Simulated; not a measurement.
# From PBE to G0W0: CsPbCl3 (Pm-3m), part 2 of 2

Wanted: the gap of CsPbCl3 (Pm-3m) with a many-body correction, and the time that it takes.

PBE, then G0W0 on it, plane waves, PAW. Known limits of the many-body steps: finite bands, screening cutoff and k mesh; no spin-orbit coupling in G0W0.

So far. Step 2 (Bands along the symmetry lines): Over mesh and path the gap is 1.926 eV, direct, at k = (0.500, 0.500, 0.500). Step 3 (G0W0 on the 4×4×4 mesh): Over 3 of 10 irreducible mesh points the G0W0 gap is 3.259 eV, direct, at k = (-0.500, -0.500, -0.500). The PBE gap of this run on the mesh is 1.926 eV. The two states that bound the G0W0 gap lie that far apart at the start, so the correction of the gap is 3.259 − 1.926 = +1.333 eV.

In doubt: masses and optical values from hybrid runs of this build are listed as unsure (in some of the runs), which bears on the screening that GW takes from such a start.

## Step 4: Spin-orbit coupling in PBE

This run has two-component orbitals with spin-orbit coupling.

This step: DFT, PBE with spin-orbit coupling, plane waves, PAW.

Input file input.yaml:

```yaml
crystal:
  lattice:
    - [5.605, 0.0, 0.0]
    - [0.0, 5.605, 0.0]
    - [0.0, 0.0, 5.605]
  atoms:
    - { symbol: Cs, position: [0.0, 0.0, 0.0] }
    - { symbol: Pb, position: [0.5, 0.5, 0.5] }
    - { symbol: Cl, position: [0.5, 0.5, 0.0] }
    - { symbol: Cl, position: [0.0, 0.5, 0.5] }
    - { symbol: Cl, position: [0.5, 0.0, 0.5] }
kpoints:
  mp_grid: { grid: [4, 4, 4] }
  band_path:
    path: [[0.0, 0.0, 0.0], [0.0, 0.5, 0.0], [0.5, 0.5, 0.0], [0.5, 0.5, 0.5]]
    npoints: 1
hamiltonian:
  xc: pbe
scf:
  occupations: { method: fixed }
  n_extra_bands: 10
magnetization:
  noncollinear: true
  spin_orbit: true
output:
  forces: true
  stress: true
  eigenvalues: true
```

Launch:

```bash
$ dft run input.yaml --threads 3 --pin off --max-ram 64512MiB --backend cuda --events-out ev --progress --plain --runs-dir out --devices 1 --max-vram 24GiB  # rebuilt from the run's record
```

Numbers of over 12 decimals in the logs are rounded to 6 here.

The log of the run:

```text
[...]
GPUs: using 1 of 1 available (devices: 1).
[...]
non-collinear run that drives no moment, with spin-orbit: no starting moment large enough to seed its density (crystal.atoms[].spin), no starting occupations that ask for one, no magnetisation constraint and no magnetic field, so the semilocal B_xc is pinned to zero
[...]
GPU FFT provider: cuFFT
GPU libraries: cuBLAS 13.8.1, cuFFT 12.4.0, cuSOLVER 12.3.2
Crystal: 5 atoms, lattice volume = 176.087 Å³
Basis set: ecut = 420 eV, 3407 PW (Γ), exchange–correlation on 80×80×80 points (8 copies of the dense FFT grid, shifted against one another)
Bands: 54, of which v1, the nominal top of the filled ones, is band 44 counted from 1 (43 counted from 0)
Symmetry: 48 space group operations + 48 with time reversal
[...]
k-points: 10 of 64
Projection manifold: j_resolved (fully-relativistic pseudo-atomic orbitals)
[...]
GPU buffer pool allocated for 64000 grid points (all kernels)
[...]
SCF iter   1: F=—  HF=-20867.020363 eV  |F-HF|=—  |Δ(HF+E_count)|=         —  Δρ=2.25e-2  dr2=2.18e0  dr2_m=0.00e0 (ungated)  ethr=3.10e-3  |M|=0.00e0 ∫|m|=0.00e0 μB  |m|>n=0.0e0 m-floor=0.0e0 τ_xc=0.0e0  β_m=0.30  ⟨swp⟩=7.7  Hψ=1186  notcnv=0  defer=52
[...]
spin=Noncollinear: Resta preconditioning applied to the charge; magnetization (m_x, m_y, m_z) channels mix plain (no charge-response kernel on spin).
SCF iter   2: F=—  HF=-20866.521037 eV  |F-HF|=—  |Δ(HF+E_count)|=   4.99e-1  Δρ=1.52e-2  dr2=1.18e0  dr2_m=0.00e0 (ungated)  ethr=3.10e-3  |M|=0.00e0 ∫|m|=0.00e0 μB  |m|>n=0.0e0 m-floor=0.0e0 τ_xc=0.0e0  β_m=0.65  ⟨swp⟩=3.1  Hψ=359  notcnv=0  defer=54
[...]
SCF iter   8: F=-20865.946244 eV  HF=-20865.946244 eV  |F-HF|=5.97e-9  |Δ(HF+E_count)|=   2.67e-7  Δρ=1.79e-6  dr2=7.18e-9  dr2_m=0.00e0 (ungated)  ethr=2.27e-10  |M|=0.00e0 ∫|m|=0.00e0 μB  |m|>n=0.0e0 m-floor=0.0e0 τ_xc=0.0e0  ⟨swp⟩=17.8  Hψ=1865  notcnv=0
SCF 1 converged in 8 iterations: F = -20865.946244 eV  dr2 = 7.18e-9
[...]
concurrent solve slots: 2 of 3 are kept, ahead of what memory takes: no pass of the eigensolver takes more rounds on 2
[...]
SCF converged after 8 iterations
Magnetization: |M| = 0.0000 μB,  M = (+0.0000, +0.0000, +0.0000) μB
Absolute magnetization: 0.0000 μB (∫|m|)
  site 0: m = (+0.0000, +0.0000, +0.0000) μB, |m| = 0.0000 μB  (R = 1.63 Å)
  site 1: m = (+0.0000, +0.0000, +0.0000) μB, |m| = 0.0000 μB  (R = 1.16 Å)
  site 2: m = (+0.0000, +0.0000, +0.0000) μB, |m| = 0.0000 μB  (R = 1.16 Å)
  site 3: m = (+0.0000, +0.0000, +0.0000) μB, |m| = 0.0000 μB  (R = 1.16 Å)
  site 4: m = (+0.0000, +0.0000, +0.0000) μB, |m| = 0.0000 μB  (R = 1.16 Å)
Free energy (F): -20865.946244 eV
[...]
Internal energy: -20865.946244 eV  (E = F + TS)
E sigma→0 (E₀):  -20865.946244 eV
Fermi energy:    4.144855 eV
[...]
--- Stress (GPa, compression-positive) ---
        1.753253       0.000000       0.000000
        0.000000       1.753253       0.000000
        0.000000      -0.000000       1.753253
  P = ⅓ Tr σ = 1.7533 GPa (17.533 kbar)
--- Band table (eV; the first three rows and the last of 10) ---
  k-point 0: bands = [... 40 lower, 1.6106, 1.6106, 1.6106, 1.6106, 7.4495, 7.4495, 8.3814, 8.3814, ... 6 higher]
  k-point 1: bands = [... 40 lower, 1.5502, 1.5502, 1.6841, 1.6841, 7.8695, 7.8695, 8.2079, 8.2079, ... 6 higher]
  k-point 2: bands = [... 40 lower, 1.4802, 1.4802, 2.4369, 2.4369, 6.7531, 6.7531, 8.7067, 8.7067, ... 6 higher]
  k-point 9: bands = [... 40 lower, 1.8999, 1.8999, 4.1449, 4.1449, 4.8403, 4.8403, 6.4861, 6.4861, ... 6 higher]
```

Elapsed: 3.8 s, on 1 × NVIDIA H100 80GB HBM3 (shared by 3 runs) with 3 threads of AMD EPYC 7R13 (Zen 3), shared host; peak memory 1.1 GiB; 6.4 s of CPU time.

This step gave:

* pressure: 1.753 GPa
* gap: 0.6955 eV
* valence top at: R
* conduction bottom at: R
* least direct gap: 0.6955 eV

Over mesh and listed points the gap is 0.695 eV, direct, at k = (0.500, 0.500, 0.500). PBE+SOC against PBE: 0.695 − 1.926 = −1.231 eV, with the same mesh, set of files (read in its fully relativistic form for the spin-orbit run) and cutoff, and both edges at the same k points. The spin-orbit run sees mesh and listed points alone, so its gap is an upper bound: the coupling can move an edge off these points, and the change over the zone, its sign included where it is small, is not known.

## Step 5: The runs together

Each gap is the least one over the points named; times are wall times on shared hosts, not benchmarks. A G0W0 time includes the run's own self-consistent start. Runs with listed points see these and the mesh alone, so an edge that moves elsewhere is missed. Rows marked * are further runs, not shown as steps, whose inputs differ from the G0W0 step on the same start in the columns given; solver thresholds can differ too. Symmetry makes (0.500, 0.500, 0.500) and (-0.500, -0.500, -0.500) one point.

```
    level   mesh       files, cutoff    bands summed, screening                           points  gap (eV)               valence top         conduction bottom  least direct gap (eV)   time
      PBE  4×4×4  soft_2 PAW, 420 eV                          -                    mesh and path     1.926     (0.500, 0.500, 0.500)     (0.500, 0.500, 0.500)                  1.926  2.9 s
  PBE+SOC  4×4×4  soft_2 PAW, 420 eV                          -           mesh and listed points     0.695     (0.500, 0.500, 0.500)     (0.500, 0.500, 0.500)                  0.695  3.8 s
G0W0@PBE*  4×4×4  soft_2 PAW, 420 eV                 363, 90 eV  3 of 10 irreducible mesh points     3.022  (-0.500, -0.500, -0.500)  (-0.500, -0.500, -0.500)                  3.022  6.8 s
 G0W0@PBE  4×4×4  soft_2 PAW, 420 eV                987, 180 eV  3 of 10 irreducible mesh points     3.259  (-0.500, -0.500, -0.500)  (-0.500, -0.500, -0.500)                  3.259   20 s
G0W0@PBE*  4×4×4  soft_2 PAW, 420 eV  987, 180 eV, plasmon pole  3 of 10 irreducible mesh points     3.182  (-0.500, -0.500, -0.500)  (-0.500, -0.500, -0.500)                  3.182   21 s
```

## Step 6: Outcome

| Item | Value |
| --- | --- |
| PBE gap over mesh and path | 1.926 eV, direct, at k = (0.500, 0.500, 0.500) |
| G0W0@PBE gap over 3 of 10 irreducible mesh points | 3.259 eV, direct, at k = (-0.500, -0.500, -0.500) |
| PBE+SOC gap over mesh and listed points | 0.695 eV |
| GW settings | 4×4×4 mesh, 965 empty bands, screening to 180 eV |
| known limits | finite bands, screening cutoff and k mesh; no spin-orbit coupling in G0W0 |

In words: Over 3 of 10 irreducible mesh points the G0W0 gap is 3.259 eV, direct, at k = (-0.500, -0.500, -0.500). The PBE gap of this run on the mesh is 1.926 eV. The two states that bound the G0W0 gap lie that far apart at the start, so the correction of the gap is 3.259 − 1.926 = +1.333 eV. The valence state moves by 3.166 − 4.122 = −0.956 eV and the conduction state by 6.425 − 6.048 = +0.377 eV, on the run's own scale; with 363 bands the edge states move by −0.542 and +0.554 eV, so the split between the edges depends on the bands and cutoff. Both edges that PBE shows over mesh and path lie at k points where levels were corrected. Levels at other points were not corrected, so a lower G0W0 gap elsewhere in the zone is not ruled out. From 363 bands and 90 eV to 987 bands and 180 eV the gap moves by 3.259 − 3.022 = +0.237 eV; bands and screening cutoff rise together, so their parts are not told apart. Two runs can't test a law of convergence, so the limit is not known. With the plasmon pole model in place of the contour deformation model and all else as in the G0W0@PBE row with 987 bands, the gap differs by 3.182 − 3.259 = −0.077 eV. G0W0 on other starts in this series, not shown as steps and not all at these settings: 3.689 eV on HSE06 (4×4×4, soft_2 PAW, 987 bands, 180 eV) and 3.897 eV on PBE0 (4×4×4, soft_2 PAW, 987 bands, 180 eV). PBE+SOC against PBE: 0.695 − 1.926 = −1.231 eV, with the same mesh, set of files (read in its fully relativistic form for the spin-orbit run) and cutoff, and both edges at the same k points. The spin-orbit run sees mesh and listed points alone, so its gap is an upper bound: the coupling can move an edge off these points, and the change over the zone, its sign included where it is small, is not known. What spin-orbit coupling does to the G0W0 levels was not computed, so no sum with the G0W0 gap is formed. The G0W0 runs are scalar-relativistic. This is the ideal cubic cell; tilts or off-centring, which many perovskites show locally, are not in it. No pair of G0W0 runs that differ in the mesh alone is shown (4×4×4 is a supercell whose nearest images lie 22 Å apart), so the error from the mesh is not known here. G0W0 is shown with one set of atomic data (soft_2 PAW), so the error from the files is not known here.

[Paths, hosts, dates, memory and timing lines, banners, echoed tables and standing remarks are left out of the program output.]

[Logs are printed without paths, hosts, clocks, repeated set-up lines and the standing remarks that a program may print on its own settings, such as how far it seeks lower states.]

[Runs of the session that timed out or met a known fault of the program may be left out.]

[Cells called generated may have been cut or substituted from an entry of the Crystallography Open Database or the Materials Project.]

[Hosts, paths, dates, database ids (printed as entryN), source tags and the programs' standing remarks are cut or masked in the printed files.]

[Where an RPA ε∞ is given, it is that of the G0W0 mesh and is not shown converged in it. Names of k-points follow the symmetry that the program found, which can be lower than the space group named. Band edges on a path are those of the sampled points; other points can move an edge, and change direct to indirect where valleys lie close.]

[Hybrid gaps are those of their k-mesh and are not shown converged in it.]
